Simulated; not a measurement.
Records of electronic-structure calculations.

```xyz
1
Lattice="-2.574 2.574 2.574 2.574 -2.574 2.574 2.574 2.574 -2.574" Properties=species:S:1:pos:R:3 pbc="T T T" subject="Ra (Im-3m, 1 atom in the cell): from the cell to its phonons" method="DFT PBEsol, scalar-relativistic, plane waves, PAW" program="unnamed code" settings_of_one_run="cutoff 540 eV, 12×12×12 k-mesh, 4×4×4 q-mesh, Methfessel-Paxton occupations, smearing width 0.2 eV" cost="3 runs, 1.7 min in all on 8 threads of Intel Xeon Platinum 8488C (Sapphire Rapids), shared host (the runs of this entry)" notes="The volume was held at that of the database entry and not relaxed, so the modes belong to a cell under -0.38 GPa at this level. With no gap, or one that is small against the smearing, the frequencies hang on the k mesh and the smearing, most of all near Kohn anomalies. Spin-orbit coupling is left out, which can matter for the heavy elements here. These are harmonic frequencies at zero temperature: anharmonic shifts, linewidths and thermal expansion are left out." space_group_within_0p01_a="Im-3m" volume_per_atom="68.2 Å³" electronic_character="no gap on this mesh" lowest_mode_on_the_q_mesh_acoustic_modes_at_gamma_apart="11.1 cm⁻¹" highest_frequency_on_the_path_or_at_a_solved_wavevector="58.4 cm⁻¹" zero_point_energy_per_atom="7.3 meV" heat_capacity_at_300_k="24.9 J/(mol atoms K)" vibrational_entropy_at_300_k="68.5 J/(mol atoms K)" debye_temperature_second_moment="77 K" imaginary_modes_on_the_4x4x4_q_mesh="none"
Ra    0.000    0.000    0.000
```

[Logs are printed without paths, hosts, clocks, repeated set-up lines and the standing remarks that a program may print on its own settings, such as how far it seeks lower states.]

[Hosts, paths, dates, database ids (printed as entryN), source tags and the programs' standing remarks are cut or masked in the printed files.]
